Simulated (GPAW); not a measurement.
An input for GPAW 26.7.0 (SrAlSiH (P3m1)):

```python
import json
import numpy as np
from gpaw.mpi import world
from gpaw.response.g0w0 import G0W0

gw = G0W0('full.gpw',
    filename='gw',
    kpts=[0, 1, 2, 4],
    bands=(7, 11),
    ecut=39,
    nbands=42,
    integrate_gamma='WS',
    ppa=True,
    xc='rALDA',
    fxc_mode='GWG')
gw.calculate()
res = {mode: {k: v for k, v in r.items() if k != 'sigma_eskwn'}
       for mode, r in gw.all_results.items()}

if world.rank == 0:
    with open('result.json', 'w') as f:
        json.dump(res, f, default=lambda x: x.tolist())
```

```sh
mpirun -n 4 gpaw python run.py
```

The stored states that it reads are on a 3×3×2 mesh. It takes space group P3m1 (No. 156, trigonal). The conventional cell has a = 4.229 Å, b = 4.229 Å, c = 4.965 Å, α = 90.00°, β = 90.00°, γ = 120.00°. Nearest to Sr lie 3 H at 2.50 Å and 3 Si at 3.29 Å. Nearest to Al lie 1 H at 1.75 Å and 3 Si at 2.49 Å. Nearest to Si lie 3 Al at 2.49 Å and 3 Sr at 3.29 Å and 3 H at 3.30 Å. Nearest to H lie 1 Al at 1.75 Å and 3 Sr at 2.50 Å. Farther neighbours are not listed.

Estimate wall time and host memory on 4 MPI ranks of Intel Xeon Platinum 8559C (Emerald Rapids), shared host.

It took 16 s; on shared hardware allow 7.9 s to 32 s. Peak host memory was 2.0 GiB.

The screening grows as filled bands × empty bands × pairs of k points, times the square of the screening basis for the matrix.

[Paths, hosts, dates, memory and timing lines, banners, echoed tables and standing remarks are left out of the program output.]

[Logs are printed without paths, hosts, clocks, repeated set-up lines and the standing remarks that a program may print on its own settings, such as how far it seeks lower states.]

[Runs of the session that timed out or met a known fault of the program may be left out.]

[Hosts, paths, dates, database ids (printed as entryN), source tags and the programs' standing remarks are cut or masked in the printed files.]
